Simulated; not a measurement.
# Te2Pt (P-3m1): Migdal–Eliashberg transition temperature

Wanted: λ, ω_log and Tc of Te2Pt (P-3m1). The cell shown first is a relaxed one, from steps not shown here.

Method: DFT PBE, scalar-relativistic, plane waves, PAW; PAW set soft_1.

### Step 1. The cell after earlier relaxation steps

It takes space group P-3m1 (No. 164, trigonal). Conventional cell: a = 4.092 Å, b = 4.092 Å, c = 5.354 Å, α = 90.00°, β = 90.00°, γ = 120.00°. Te has 3 Pt at 2.73 Å nearest. Pt has 6 Te at 2.73 Å nearest. Farther neighbours and most contacts between anions are not listed.

### Step 2. Electron–phonon run: q 3×3×2, k 9×9×6, scattering 12×12×8

The run that gives the couplings also evaluates McMillan's and Allen and Dynes's formulas and, where asked, the Eliashberg equations, over a range of μ*.

File input.yaml:

```yaml
crystal:
  lattice:
    - [4.0915268624, 0.0, 0.0]
    - [-2.0457634312, 3.5433662031, 0.0]
    - [0.0, 0.0, 5.3537295375]
  atoms:
    - { symbol: Te, position: [0.3333333333, 0.6666666667, 0.2542326741] }
    - { symbol: Te, position: [0.6666666667, 0.3333333333, 0.7457673259] }
    - { symbol: Pt, position: [0.0, 0.0, 0.0] }
kpoints:
  mp_grid: { grid: [9, 9, 6] }
hamiltonian:
  xc: pbe
  pseudopotentials: { kind: paw, paw: { folder: soft_1 } }
scf:
  occupations: { method: methfessel_paxton, width: 0.2 }
output:
  eigenvalues: true
phonons:
  method: dfpt
  qmesh: [3, 3, 2]
  temperatures: { t_max: 1000, t_step: 50 }
  qpath:
    path:
      - [[0.0, 0.0, 0.0], [0.5, 0.0, 0.0], [0.33333333, 0.33333333, 0.0], [0.0, 0.0, 0.0], [0.0, 0.0, 0.5], [0.5, 0.0, 0.5], [0.33333333, 0.33333333, 0.5], [0.0, 0.0, 0.5]]
      - [[0.5, 0.0, 0.5], [0.5, 0.0, 0.0]]
    npoints: 6
  electrical_resistivity:
    mesh: [12, 12, 8]
    temperatures: [20.0, 50.0, 80.0, 100.0, 150.0, 200.0, 273.0, 300.0, 400.0, 500.0, 600.0, 800.0]
  superconductivity: { mesh: [12, 12, 8] }
```

The run is started by

```sh
$ dft run input.yaml --threads 16 --pin off --max-ram 92160MiB --backend cuda --events-out ev --progress --plain --runs-dir out --max-vram 78GiB
```

Numbers of over 12 decimals in the logs are rounded to 6 here.

The program printed:

```text
Warning: phonons: the dynamical matrix that this run interpolates holds no multipole term above the dipole-dipole one, and a site of this crystal is no centre of inversion, so its interpolated transverse optical and acoustic branches and sound speeds can stay off near Gamma, and the density of states and the thermodynamics with them. What a run solves at a wave vector of phonons.qpoints, Gamma apart, where the deck admits one, is free of this, and under fd what a larger phonons.supercell samples
Engine: dft, aarch64-unknown-linux-gnu
Pseudopotentials: kind: paw
Pseudopotential: Te, paw, valence charge 16, recommended cutoff 420 eV (normal), soft_1/Te.paw
Pseudopotential: Pt, paw, valence charge 18, recommended cutoff 420 eV (normal), soft_1/Pt.paw
Functional definition: PBE
  parameter kappa = 0.804
  parameter beta = 0.066725
  exchange = pbe_x(kappa = kappa, mu = beta*pi^2/3)
  correlation = pbe_c(beta = beta)
[...]
Crystal: 3 atoms, lattice volume = 77.617 Å³
Basis set: ecut = 420 eV, 1553 PW (Γ), exchange–correlation on 60×60×72 points (8 copies of the dense FFT grid, shifted against one another)
Bands: 30, of which v1, the nominal top of the filled ones, is band 25 counted from 1 (24 counted from 0)
Symmetry: 12 space group operations
k-points: 62 of 486
Non-local potential: Te, projectors of the file, l = 0: 2, l = 1: 2, l = 2: 2, l = 3: 1
Non-local potential: Pt, projectors of the file, l = 0: 3, l = 1: 2, l = 2: 2, l = 3: 1
PAW form: soft (Blöchl's): semilocal exchange-correlation on the pseudo side does not see the compensation charge
PAW one-centre angular grid: Te, 590 points (default); XC on 64 Gauss nodes
PAW one-centre angular grid: Pt, 590 points (default); XC on 64 Gauss nodes
Initial density: superposition of atomic densities (chi_scale 0.1, normalization cell, long waves kept (reshape's long-wave potential 0.01 eV rms))
Initial wavefunctions: pseudopotential atomic-orbital guess
[...]
Functional: x = pbe(κ = 0.804, μ = 0.219515), c = pbe(β = 0.066725)
SCF iter   1: F=—  HF=-26486.959483 eV  |F-HF|=—  |Δ(HF+E_count)|=         —  Δρ=7.63e-2  dr2=6.15e0  ethr=3.10e-3  ⟨swp⟩=7.4  Hψ=8507  notcnv=0
preconditioner: auto → LDOS  [metal: Δε(μ)=0.045 eV  Ē_g=8.507 eV  σ=0.200 eV  W_gap=0.18  n_scr=22 (ndim 8)  ℏωp=19.8 eV  f_vac=0.010  D(μ)=0.76/eV (n_scr^D=2)  β→1.0]
SCF iter   2: F=—  HF=-26486.924916 eV  |F-HF|=—  |Δ(HF+E_count)|=   3.46e-2  S|Δr|=    0.00e0  Δρ=6.30e-2  dr2=4.57e0  ethr=3.10e-3  ⟨swp⟩=3.1  Hψ=4562  notcnv=0
[...]
SCF iter  11: F=-26485.986133 eV  HF=-26485.986133 eV  |F-HF|=0.00e0  |Δ(HF+E_count)|=  1.46e-11  S|Δr|=    0.00e0  Δρ=2.69e-8  dr2=5.52e-13  ethr=1.00e-12  ⟨swp⟩=7.4  Hψ=9949  notcnv=0
SCF 1 converged in 11 iterations: F = -26485.986133 eV  dr2 = 5.52e-13
  greatest PAW one-centre occupation: 1.000 electrons in one spin orbital (limit 2), on the Pt atom at site 2 (counted from 0), in its partial waves of l = 0
[...]
iter 1 solved again at ethr=1.29e-7 eV; its pass at ethr=3.10e-3 eV (dr2=6.44e-5 eV) is discarded
SCF iter   1: F=—  HF=-26485.985887 eV  |F-HF|=—  |Δ(HF+E_count)|=         —  Δρ=3.43e-6  dr2=4.50e-9  ethr=1.29e-7  ⟨swp⟩=3.4  Hψ=13524  notcnv=0
eigensolver tolerance schedule: the retry pair's looser diagonalisation over-reported the residual by 14311.69 of it (diagonalisation noise at 1.46 of the residual, at the tolerance the schedule requests for it); recorded, not acted on — ethr = c·dr2/N_el stays at c = 1.0e-1
preconditioner: auto → LDOS  [metal: Δε(μ)=0.035 eV  Ē_g=8.714 eV  σ=0.200 eV  W_gap=0.15  n_scr=22 (ndim 8)  ℏωp=19.8 eV  f_vac=0.018  D(μ)=1.27/eV (n_scr^D=2)  β→1.0]
SCF iter   2: F=—  HF=-26485.986133 eV  |F-HF|=—  |Δ(HF+E_count)|=   2.46e-4  S|Δr|=    0.00e0  Δρ=5.10e-6  dr2=1.25e-8  ethr=8.99e-12  ⟨swp⟩=4.0  Hψ=4929  notcnv=0
[...]
SCF iter   7: F=-26485.986133 eV  HF=-26485.986133 eV  |F-HF|=3.64e-12  |Δ(HF+E_count)|=  1.09e-11  S|Δr|=    0.00e0  Δρ=1.17e-7  dr2=5.05e-12  ethr=1.00e-12  ⟨swp⟩=3.9  Hψ=6891  notcnv=0
SCF 2 converged in 7 iterations: F = -26485.986133 eV  dr2 = 5.05e-12
[...]
SCF 3 converged in 11 iterations: F = -26485.986133 eV  dr2 = 5.61e-13
[...]
SCF converged after 11 iterations
[...]
Hall coefficient in a weak field at 50 K (a third of the trace): -6.898e-10 m³/C (as a tensor it moves by 21.1 % between the two finest meshes); by each state's relaxation time: -7.225e-10 m³/C; by a constant relaxation time: -7.166e-10 m³/C
  mean free path at 80 K (of a tensor a third of its trace): 48.5 nm by what each carries, 41.9 by the Fermi surface alone
  Hall coefficient in a weak field at 80 K (a third of the trace): -6.511e-10 m³/C (as a tensor it moves by 20.2 % between the two finest meshes); by each state's relaxation time: -6.771e-10 m³/C; by a constant relaxation time: -7.165e-10 m³/C
  mean free path at 100 K (of a tensor a third of its trace): 34.3 nm by what each carries, 30.0 by the Fermi surface alone
  Hall coefficient in a weak field at 100 K (a third of the trace): -6.413e-10 m³/C (as a tensor it moves by 19.3 % between the two finest meshes); by each state's relaxation time: -6.666e-10 m³/C; by a constant relaxation time: -7.158e-10 m³/C
  mean free path at 150 K (of a tensor a third of its trace): 20.4 nm by what each carries, 18.0 by the Fermi surface alone
  Hall coefficient in a weak field at 150 K (a third of the trace): -6.329e-10 m³/C (as a tensor it moves by 17.6 % between the two finest meshes); by each state's relaxation time: -6.581e-10 m³/C; by a constant relaxation time: -7.130e-10 m³/C
  mean free path at 200 K (of a tensor a third of its trace): 14.8 nm by what each carries, 13.0 by the Fermi surface alone
  Hall coefficient in a weak field at 200 K (a third of the trace): -6.291e-10 m³/C (as a tensor it moves by 16.2 % between the two finest meshes); by each state's relaxation time: -6.550e-10 m³/C; by a constant relaxation time: -7.088e-10 m³/C
  mean free path at 273 K (of a tensor a third of its trace): 10.8 nm by what each carries, 9.40 by the Fermi surface alone
  Hall coefficient in a weak field at 273 K (a third of the trace): -6.210e-10 m³/C (as a tensor it moves by 14.4 % between the two finest meshes); by each state's relaxation time: -6.482e-10 m³/C; by a constant relaxation time: -6.996e-10 m³/C
  mean free path at 300 K (of a tensor a third of its trace): 9.86 nm by what each carries, 8.54 by the Fermi surface alone
  Hall coefficient in a weak field at 300 K (a third of the trace): -6.168e-10 m³/C (as a tensor it moves by 13.9 % between the two finest meshes); by each state's relaxation time: -6.446e-10 m³/C; by a constant relaxation time: -6.953e-10 m³/C
  mean free path at 400 K (of a tensor a third of its trace): 7.52 nm by what each carries, 6.41 by the Fermi surface alone
  Hall coefficient in a weak field at 400 K (a third of the trace): -5.956e-10 m³/C (as a tensor it moves by 12.7 % between the two finest meshes); by each state's relaxation time: -6.257e-10 m³/C; by a constant relaxation time: -6.757e-10 m³/C
  mean free path at 500 K (of a tensor a third of its trace): 6.15 nm by what each carries, 5.16 by the Fermi surface alone
  Hall coefficient in a weak field at 500 K (a third of the trace): -5.663e-10 m³/C (as a tensor it moves by 12.8 % between the two finest meshes); by each state's relaxation time: -5.989e-10 m³/C; by a constant relaxation time: -6.512e-10 m³/C
  mean free path at 600 K (of a tensor a third of its trace): 5.27 nm by what each carries, 4.34 by the Fermi surface alone
  Hall coefficient in a weak field at 600 K (a third of the trace): -5.309e-10 m³/C (as a tensor it moves by 14.2 % between the two finest meshes); by each state's relaxation time: -5.661e-10 m³/C; by a constant relaxation time: -6.230e-10 m³/C
  mean free path at 800 K (of a tensor a third of its trace): 4.21 nm by what each carries, 3.33 by the Fermi surface alone
  Hall coefficient in a weak field at 800 K (a third of the trace): -4.532e-10 m³/C (as a tensor it moves by 20.3 % between the two finest meshes); by each state's relaxation time: -4.937e-10 m³/C; by a constant relaxation time: -5.613e-10 m³/C
  the resistivity times a path that all electrons share, by the Fermi surface of the deck's mesh alone (a third of the trace): 1.941e-15 Ω·m²
  not converged in the mesh (λ; λ_tr; the resistivity at 20 K by 38.90 %; the resistivity at 50 K by 45.10 %; the resistivity at 80 K by 46.19 %; the resistivity at 100 K by 46.24 %; the resistivity at 150 K by 45.96 %; the resistivity at 200 K by 45.55 %; the resistivity at 273 K by 44.96 %; the resistivity at 300 K by 44.75 %; the resistivity at 400 K by 44.00 %; the resistivity at 500 K by 43.30 %; the resistivity [...]
  vibrations of 18 cells: unjudged by the run; compare a larger repeat
  the changes of the potential over all sites missed a rigid shift's by 0.00 % (the site terms' by 0.00 %)
  at the force constants' own smearing the fine mesh and the k-points of their solves give squared frequencies that differ by 7.7 % of the larger at the most, at (0, 0, -0.5)
--- Superconductivity: potentials and phonons of a 3×3×2 supercell ---
           mesh         λ    ħω_log (meV)  μ* declared at (meV)
        12×12×8    0.3421          11.024               13.002
          6×6×4    0.2576          10.722               12.936
  λ by the species' shares of the modes' patterns: Te 0.2378, Pt 0.1043
  with the Fermi level up to 20.5 meV (the hardest mode) off, states and modes as they are: density of states 0.5760 to 0.6646 /eV of one spin and cell, λ 0.3100 to 0.3616
  transition temperature on the deck's mesh (K), isotropic and anisotropic, restricted to the Fermi surface (FSR) and over the full bandwidth (FBW), and the last with the density of states resolved in a narrower window:
        μ*   McMillan   Allen–Dynes      iso. FSR      iso. FBW    aniso. FSR    aniso. FBW  narrow window
      0.08      0.359         0.364         0.325         0.326         0.363         0.364          0.364
      0.10      0.192         0.194         0.168         0.168         0.197         0.197          0.197
      0.12      0.088         0.089    none_found    none_found    none_found    none_found     none_found
      0.13      0.055         0.056    none_found    none_found    none_found    none_found     none_found
      0.14      0.032         0.033    none_found    none_found    none_found    none_found     none_found
      0.16      0.009         0.009    none_found    none_found    none_found    none_found     none_found
      0.20      0.000         0.000    none_found    none_found    none_found    none_found     none_found
  none_found: no transition down to 0.1 K
  isotope coefficients −∂ln Tc/∂ln M under μ* = 0.13, the force constants as they are, of the isotropic transitions restricted to the Fermi surface and over the full bandwidth: Te - and -, Pt - and -
  gaps at the Fermi level over the full bandwidth under μ* = 0.1, 0.049 K: 0.017 to 0.044 meV
  not converged in the mesh (λ): between neighbouring meshes, the two finest first, λ moves by 24.71 % and the anisotropic transition temperature over the full bandwidth at μ* = 0.13 by nothing (neither mesh has one); converged means that the two finest part by at most 2.00 % and 5.00 %
  vibrations of 18 cells: unjudged by the run; compare a larger repeat
  the changes of the potential over all sites missed a rigid shift's by 0.00 % (the site terms' by 0.00 %)
  at the force constants' own smearing the fine mesh and the k-points of their solves give squared frequencies that differ by 7.7 % of the larger at the most, at (0, 0, -0.5)
```

Elapsed: 28 s, on 1 × NVIDIA GB200 with 16 threads of Arm Neoverse V2, shared host; peak memory 3.5 GiB; 3.5 min of CPU time.

Reading the cycles: dr2 is the Hartree energy of the density residual (eV), the measure of convergence; HF is the Harris–Foulkes estimate of the energy, which meets the free energy F at convergence.

This step gave:

| Quantity | Value |
| --- | --- |
| volume per atom | 25.87 Å³/atom |
| metallic on mesh | yes |
| gap on the k-mesh | 0 eV |
| zero-point energy | 0.06423 eV/cell |
| share of imaginary modes in the plain interpolation between solved wavevectors | 0 |
| highest frequency, solved or plainly interpolated | 166.7 cm⁻¹ |
| Debye temperature (second moment) | 226 K |
| resistivity at 300 K | 22.73 μΩ cm, mean of the axes |
| coupling constant λ | 0.3421 |
| density of states at the Fermi level | 0.6303 states/eV a spin and cell |
| log mean phonon energy ħω_log | 11.02 meV |
| transport coupling constant λ_tr | 0.3648, 0.3648, 0.3546 (xx, yy, zz) |
| Drude plasma energy | 4.3, 4.3, 4.091 eV (xx, yy, zz) |
| resistivity times mean free path | 18.92, 18.92, 20.39 × 10⁻¹⁶ Ω m² (xx, yy, zz) |
| second-moment phonon energy ħω₂ | 13.00 meV |

An empty cell: under 1 mK by a formula, or no transition down to the floor of the Eliashberg search. Transition temperatures:

```tsv
μ*	McMillan Tc (K)	Allen–Dynes Tc (K)	isotropic Fermi-surface Tc (K)	isotropic full bandwidth Tc (K)	anisotropic Fermi-surface Tc (K)	anisotropic full bandwidth Tc (K)	anisotropic narrow window Tc (K)
0.08	0.359	0.364	0.325	0.326	0.363	0.364	0.364
0.1	0.192	0.194	0.168	0.168	0.197	0.197	0.197
0.12	0.0881	0.0891	-	-	-	-	-
0.13	0.0553	0.0559	-	-	-	-	-
0.14	0.0325	0.0328	-	-	-	-	-
0.16	0.00864	0.00872	-	-	-	-	-
0.2	-	-	-	-	-	-	-
```

### Step 3. Resistivity: q 3×3×3, k 9×9×6, scattering 18×18×12

The next rung changes the q mesh, which sets the reach of the force constants and couplings; the scattering mesh, which samples the Fermi surface.

input.yaml, as its differences from that of step 2:

```diff
@@ -20,3 +20,3 @@
   method: dfpt
-  qmesh: [3, 3, 2]
+  qmesh: [3, 3, 3]
   temperatures: { t_max: 1000, t_step: 50 }
@@ -28,4 +28,4 @@
   electrical_resistivity:
-    mesh: [12, 12, 8]
+    mesh: [18, 18, 12]
     temperatures: [20.0, 50.0, 80.0, 100.0, 150.0, 200.0, 273.0, 300.0, 400.0, 500.0, 600.0, 800.0]
-  superconductivity: { mesh: [12, 12, 8] }
+  superconductivity: { mesh: [18, 18, 12] }
```

The program printed:

```text
[...]
Crystal: 3 atoms, lattice volume = 77.617 Å³
Basis set: ecut = 420 eV, 1553 PW (Γ), exchange–correlation on 60×60×72 points (8 copies of the dense FFT grid, shifted against one another)
Bands: 30, of which v1, the nominal top of the filled ones, is band 25 counted from 1 (24 counted from 0)
Symmetry: 12 space group operations
k-points: 62 of 486
[...]
SCF iter   1: F=—  HF=-26486.959483 eV  |F-HF|=—  |Δ(HF+E_count)|=         —  Δρ=7.63e-2  dr2=6.15e0  ethr=3.10e-3  ⟨swp⟩=7.4  Hψ=8507  notcnv=0
[...]
SCF iter   2: F=—  HF=-26486.924916 eV  |F-HF|=—  |Δ(HF+E_count)|=   3.46e-2  S|Δr|=    0.00e0  Δρ=6.30e-2  dr2=4.57e0  ethr=3.10e-3  ⟨swp⟩=3.1  Hψ=4562  notcnv=0
[...]
SCF iter  11: F=-26485.986133 eV  HF=-26485.986133 eV  |F-HF|=0.00e0  |Δ(HF+E_count)|=  1.46e-11  S|Δr|=    0.00e0  Δρ=2.69e-8  dr2=5.52e-13  ethr=1.00e-12  ⟨swp⟩=7.4  Hψ=9949  notcnv=0
SCF 1 converged in 11 iterations: F = -26485.986133 eV  dr2 = 5.52e-13
[...]
SCF iter   2: F=—  HF=-26485.986133 eV  |F-HF|=—  |Δ(HF+E_count)|=   2.46e-4  S|Δr|=    0.00e0  Δρ=5.10e-6  dr2=1.25e-8  ethr=8.99e-12  ⟨swp⟩=4.0  Hψ=4929  notcnv=0
[...]
SCF iter   7: F=-26485.986133 eV  HF=-26485.986133 eV  |F-HF|=3.64e-12  |Δ(HF+E_count)|=  1.09e-11  S|Δr|=    0.00e0  Δρ=1.17e-7  dr2=5.05e-12  ethr=1.00e-12  ⟨swp⟩=3.9  Hψ=6891  notcnv=0
SCF 2 converged in 7 iterations: F = -26485.986133 eV  dr2 = 5.05e-12
[...]
SCF 3 converged in 11 iterations: F = -26485.986133 eV  dr2 = 5.61e-13
[...]
SCF converged after 11 iterations
[...]
vibrations of 27 cells: unjudged by the run; compare a larger repeat
[...]
--- Superconductivity: potentials and phonons of a 3×3×3 supercell ---
           mesh         λ    ħω_log (meV)  μ* declared at (meV)
       18×18×12    0.3585          11.017               13.011
          9×9×6    0.3103          11.032               12.999
  λ by the species' shares of the modes' patterns: Te 0.2491, Pt 0.1094
[...]
0.08      0.472         0.479         0.428         0.428         0.470         0.469          0.469
      0.10      0.269         0.273         0.236         0.236         0.268         0.268          0.268
      0.12      0.135         0.137         0.115         0.115         0.138         0.138          0.138
      0.13      0.090         0.091    none_found    none_found    none_found    none_found     none_found
      0.14      0.057         0.057    none_found    none_found    none_found    none_found     none_found
      0.16      0.018         0.018    none_found    none_found    none_found    none_found     none_found
      0.20      0.000         0.000    none_found    none_found    none_found    none_found     none_found
  none_found: no transition down to 0.1 K
[...]
vibrations of 27 cells: unjudged by the run; compare a larger repeat
[...]
```

Run time: 58 s. Hardware: 1 × NVIDIA GB200 with 16 threads; peak memory 3.8 GiB.

This step gave:

| Quantity | Value |
| --- | --- |
| zero-point energy | 0.06431 eV/cell |
| highest frequency, solved or plainly interpolated | 166.8 cm⁻¹ |
| resistivity at 300 K | 24.29 μΩ cm, mean of the axes |
| coupling constant λ | 0.3585 |
| density of states at the Fermi level | 0.6611 states/eV a spin and cell |
| transport coupling constant λ_tr | 0.3816, 0.3816, 0.3688 (xx, yy, zz) |
| Drude plasma energy | 4.283, 4.283, 4.075 eV (xx, yy, zz) |
| resistivity times mean free path | 18.6, 18.6, 19.23 × 10⁻¹⁶ Ω m² (xx, yy, zz) |
| second-moment phonon energy ħω₂ | 13.01 meV |

An empty cell: under 1 mK by a formula, or no transition down to the floor of the Eliashberg search. Transition temperatures:

```tsv
μ*	McMillan Tc (K)	Allen–Dynes Tc (K)	isotropic Fermi-surface Tc (K)	isotropic full bandwidth Tc (K)	anisotropic Fermi-surface Tc (K)	anisotropic full bandwidth Tc (K)	anisotropic narrow window Tc (K)
0.08	0.472	0.479	0.428	0.428	0.47	0.469	0.469
0.1	0.269	0.273	0.236	0.236	0.268	0.268	0.268
0.12	0.135	0.137	0.115	0.115	0.138	0.138	0.138
0.13	0.0898	0.0909	-	-	-	-	-
0.14	0.0566	0.0572	-	-	-	-	-
0.16	0.0183	0.0185	-	-	-	-	-
0.2	-	-	-	-	-	-	-
```

Between step 2 and this run (scattering mesh 18×18×12 and q mesh 3×3×3) the value for the coupling constant λ moves from 0.342 to 0.358 (+5 %).

(Continued in part 2 of 2.)

[Logs are printed without paths, hosts, clocks, repeated set-up lines and the standing remarks that a program may print on its own settings, such as how far it seeks lower states.]

[Hosts, paths, dates, database ids (printed as entryN), source tags and the programs' standing remarks are cut or masked in the printed files.]
